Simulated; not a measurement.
# CeO2 (Fm-3m): the dielectric response by several routes, part 2 of 2

Aim: the electronic dielectric constant of CeO2 (Fm-3m) by perturbation theory, a sum over states and the RPA step of G0W0.

Linear response on PBE, plane waves, PAW. Known limits of the many-body steps: not at the basis limit; f levels unsure; no spin polarisation; f levels unsure; no spin-orbit coupling.

So far. Step 2 (Response to a homogeneous field): One over ε∞ averages 0.13, well under the quarter of exact exchange in PBE0, which by this rule of thumb may open the gap too far. Step 3 (Independent-particle spectrum): The sum gives ε∞ = 7.97 without local fields.

In doubt: the elements are of a kind flagged for part-filled d or f shells, though by formal charges that shell is empty here, so the flag may not apply.

### 3. Independent-particle spectrum (continued)

Level of this step: independent-particle optics on PBE, plane waves, PAW; PAW set soft_1.

The ε₂, xx=yy=zz has structure finer than the step of the table below, so its rows give means over 1 eV, whole bins alone (the curve runs from 0 to 25 eV). Peaks (eV: height): 2.5: 13.3, 9.9: 8.25, 11.9: 5.57, 21.2: 2.94.

Independent particles, no local fields, Gaussian width 0.2 eV. Table of ε₂, xx=yy=zz by photon energy; means over each step:

photon energy (eV), ε₂, xx=yy=zz and a bar:
```
        1        0.0 
        2        3.5 #############
        3        8.1 ##############################
        4        5.0 ###################
        5        4.3 ################
        6        2.1 ########
        7        1.9 #######
        8        3.1 ###########
        9        5.1 ###################
       10        7.5 ############################
       11        4.0 ###############
       12        4.4 ################
       13        1.6 ######
       14        0.7 ###
       15        0.6 ##
       16        0.7 ###
       17        0.9 ###
       18        1.0 ####
       19        2.0 #######
       20        2.4 #########
       21        2.6 ##########
       22        2.7 ##########
       23        2.3 ########
       24        2.3 ########
```

The loss function, xx=yy=zz has structure finer than the step of the table below, so its rows give means over 1 eV, whole bins alone (the curve runs from 0 to 25 eV). Peaks (eV: height): 6.0: 0.460, 14.3: 1.75, 23.4: 0.487.

Independent particles, no local fields, Gaussian width 0.2 eV. Table of loss function, xx=yy=zz by photon energy; means over each step:

| photon energy (eV) | loss function, xx=yy=zz |
| --- | --- |
| 1 | 0 |
| 2 | 0.0114 |
| 3 | 0.105 |
| 4 | 0.135 |
| 5 | 0.179 |
| 6 | 0.253 |
| 7 | 0.0809 |
| 8 | 0.102 |
| 9 | 0.0980 |
| 10 | 0.125 |
| 11 | 0.246 |
| 12 | 0.193 |
| 13 | 0.353 |
| 14 | 1.22 |
| 15 | 0.926 |
| 16 | 0.445 |
| 17 | 0.332 |
| 18 | 0.219 |
| 19 | 0.233 |
| 20 | 0.299 |
| 21 | 0.303 |
| 22 | 0.356 |
| 23 | 0.437 |
| 24 | 0.440 |

Independent particles, no local fields, Gaussian width 0.2 eV. The ε₁, xx=yy=zz by photon energy:

| photon energy (eV) | ε₁, xx=yy=zz |
| --- | --- |
| 0 | 7.91 |
| 1 | 8.49 |
| 2 | 13.5 |
| 3 | 3.06 |
| 4 | 4.15 |
| 5 | 2.43 |
| 6 | 0.869 |
| 7 | 4.46 |
| 8 | 4.79 |
| 9 | 5.44 |
| 10 | 0.979 |
| 11 | -0.283 |
| 12 | -1.57 |
| 13 | -1.56 |
| 14 | -0.303 |
| 15 | 0.573 |
| 16 | 1.05 |
| 17 | 1.35 |
| 18 | 1.90 |
| 19 | 1.96 |
| 20 | 1.42 |
| 21 | 1.42 |
| 22 | 0.457 |
| 23 | -0.0286 |
| 24 | 0.112 |
| 25 | -0.733 |

### 4. RPA screening from the G0W0 run

Now the one-shot GW correction: screening in the RPA, then the self-energy of the levels asked for. This step takes PAW set soft_1 files.

This step: G0W0 on PBE, plane waves, PAW; PAW set soft_1.

File input.yaml:

```yaml
crystal:
  lattice:
    - [0.0, 2.70365, 2.70365]
    - [2.70365, 0.0, 2.70365]
    - [2.70365, 2.70365, 0.0]
  atoms:
    - { symbol: Ce, position: [0.0, 0.0, 0.0] }
    - { symbol: O, position: [0.25, 0.25, 0.25] }
    - { symbol: O, position: [0.75, 0.75, 0.75] }
kpoints:
  mp_grid: { grid: [6, 6, 6] }
hamiltonian:
  xc: pbe
  pseudopotentials: { kind: paw, paw: { folder: soft_1 } }
scf:
  occupations: { method: fixed }
gw:
  n_empty_bands: 253
  ecut_chi: 200.0
  qp_bands: [v2, c2]
  qp_kpoints: band_edges
  screening: { model: contour_deformation }
```

Started as:

```console
$ dft run input.yaml --threads 3 --pin off --max-ram 92160MiB --backend cuda --events-out ev --progress --plain --runs-dir out --devices 1 --max-vram 13GiB
```

Numbers of over 12 decimals in the logs are rounded to 6 here.

The program printed:

```text
GPUs: using 1 of 1 available (devices: 1).
[...]
GPU FFT provider: cuFFT
GPU libraries: cuBLAS 13.8.2, cuFFT 12.4.0, cuSOLVER 12.3.4
Crystal: 3 atoms, lattice volume = 39.526 Å³
Basis set: ecut = 420 eV, 749 PW (Γ)
Bands: 16, of which v1, the nominal top of the filled ones, is band 12 counted from 1 (11 counted from 0)
Symmetry: 48 space group operations
[...]
k-points: 16 of 216
[...]
14    14     13.0002   -23.7346   -12.5745   -38.0245  0.5554    14.9948    14.7155  root ?
    15    11     10.0783   -26.0712     3.9653   -22.0263  0.6721     9.9986     9.9988  root
    15    12     10.1820   -26.0898     3.9577   -22.0479  0.6739    10.0975    10.0977  root
    15    13     12.9046   -23.3733   -12.0332   -37.1234  0.5660    14.8777    14.6215  root ?
    15    14     12.9851   -23.8133   -12.4871   -38.0180  0.5564    14.9803    14.7026  root ?
[key lines of the parts left out:]
SCF converged after 8 iterations
Free energy (F): -7716.016495 eV
Fermi energy:    10.732522 eV
```

Elapsed: 18 s, on 1 × NVIDIA H100 80GB HBM3 (shared by 6 runs) with 3 threads of AMD EPYC 7R13 (Zen 3), shared host; peak memory 1.3 GiB; 19 s of CPU time.

Numbers from this step:

| Property | Result |
| --- | --- |
| bands summed | 265 |
| RPA ε∞ on this mesh (eigenvalues) | 7.592, 7.592, 7.592 |
| plane waves in the screening matrix | 259 |
| G0W0 gap on the mesh | 3.890 eV |
| k of the valence top | 0, 0.1667, -0.1667 |
| k of the conduction bottom | 0, 0, -0.5 |
| starting gap on the mesh | 2.082 eV |
| least direct G0W0 gap on the computed points | 3.985 eV |

The gap on the mesh goes from 2.08 eV to 3.89 eV, a correction of +1.81 eV, though a band edge has moved to another state. The program marks an edge row as in doubt.

Mean over the mesh in bins of 0.25 1/Å. The static inverse dielectric function, diagonal by length of q+G:

| length of q+G (Å⁻¹) | static inverse dielectric function, diagonal |
| --- | --- |
| 0.34 | 0.154 |
| 0.49 | 0.178 |
| 0.77 | 0.237 |
| 1.00 | 0.295 |
| 1.21 | 0.353 |
| 1.48 | 0.429 |
| 1.75 | 0.499 |
| 2.01 | 0.565 |
| 2.26 | 0.621 |
| 2.51 | 0.671 |
| 2.77 | 0.716 |
| 3.02 | 0.753 |
| 3.27 | 0.783 |
| 3.50 | 0.808 |
| 3.75 | 0.831 |
| 4.00 | 0.850 |
| 4.25 | 0.867 |
| 4.50 | 0.882 |
| 4.75 | 0.896 |
| 5.01 | 0.909 |
| 5.25 | 0.921 |
| 5.50 | 0.932 |
| 5.76 | 0.942 |
| 6.01 | 0.951 |
| 6.26 | 0.958 |
| 6.50 | 0.965 |
| 6.75 | 0.971 |
| 7.00 | 0.976 |
| 7.18 | 0.979 |

### 5. The values together

Times are wall times on 1 × NVIDIA H100 80GB HBM3 (shared by 6 runs) with 3 threads of AMD EPYC 7R13 (Zen 3), shared host, good to a factor of about two.

| method | mesh | ε∞, low | middle | high | mean | time |
| --- | --- | --- | --- | --- | --- | --- |
| perturbation theory (local fields and xc kernel) | 6×6×6 (response on 216 points) | 7.79 | 7.79 | 7.79 | 7.79 | 23 s |
| sum over states (no local fields) | 8×8×8 | 7.97 | 7.97 | 7.97 | 7.97 | 9.6 s |
| RPA with local fields, on the GW mesh | 6×6×6 | 7.59 | 7.59 | 7.59 | 7.59 | 18 s |

### 6. Results

```json
{
 "perturbation theory (local fields and xc kernel)": "7.79, 7.79, 7.79",
 "sum over states (no local fields)": "7.97, 7.97, 7.97",
 "RPA with local fields, on the GW mesh": "7.59, 7.59, 7.59"
}
```

Mean Born effective charge: Ce1 5.77, O2 -2.89 e. Distinct peaks of the ε₂, xx=yy=zz stand at 2.5, 9.9, 11.9 and 21.2 eV; the one at 2.5 eV is strongest. Distinct peaks of the loss function, xx=yy=zz stand at 6.0, 14.3 and 23.4 eV; the one at 14.3 eV is strongest. The sum without local fields gives 7.97 in the mean against 7.79 by perturbation theory; local fields lower ε∞ and the xc kernel gives part of it back, though the sum also carries the error of its own mesh. The RPA values on the 6×6×6 mesh average 0.98 times those of perturbation theory (means 7.59 and 7.79). Without the xc kernel RPA should lie a little lower, and the mean does, by little. PBE usually puts the gap too low, which tends to raise ε∞. Ions are clamped, so the lattice part of the static constant is not in these numbers.

[Paths, hosts, dates, memory and timing lines, banners, echoed tables and standing remarks are left out of the program output.]

[Logs are printed without paths, hosts, clocks, repeated set-up lines and the standing remarks that a program may print on its own settings, such as how far it seeks lower states.]

[Runs of the session that timed out or met a known fault of the program may be left out.]

[Cells called generated may have been cut or substituted from an entry of the Crystallography Open Database or the Materials Project.]

[Hosts, paths, dates, database ids (printed as entryN), source tags and the programs' standing remarks are cut or masked in the printed files.]
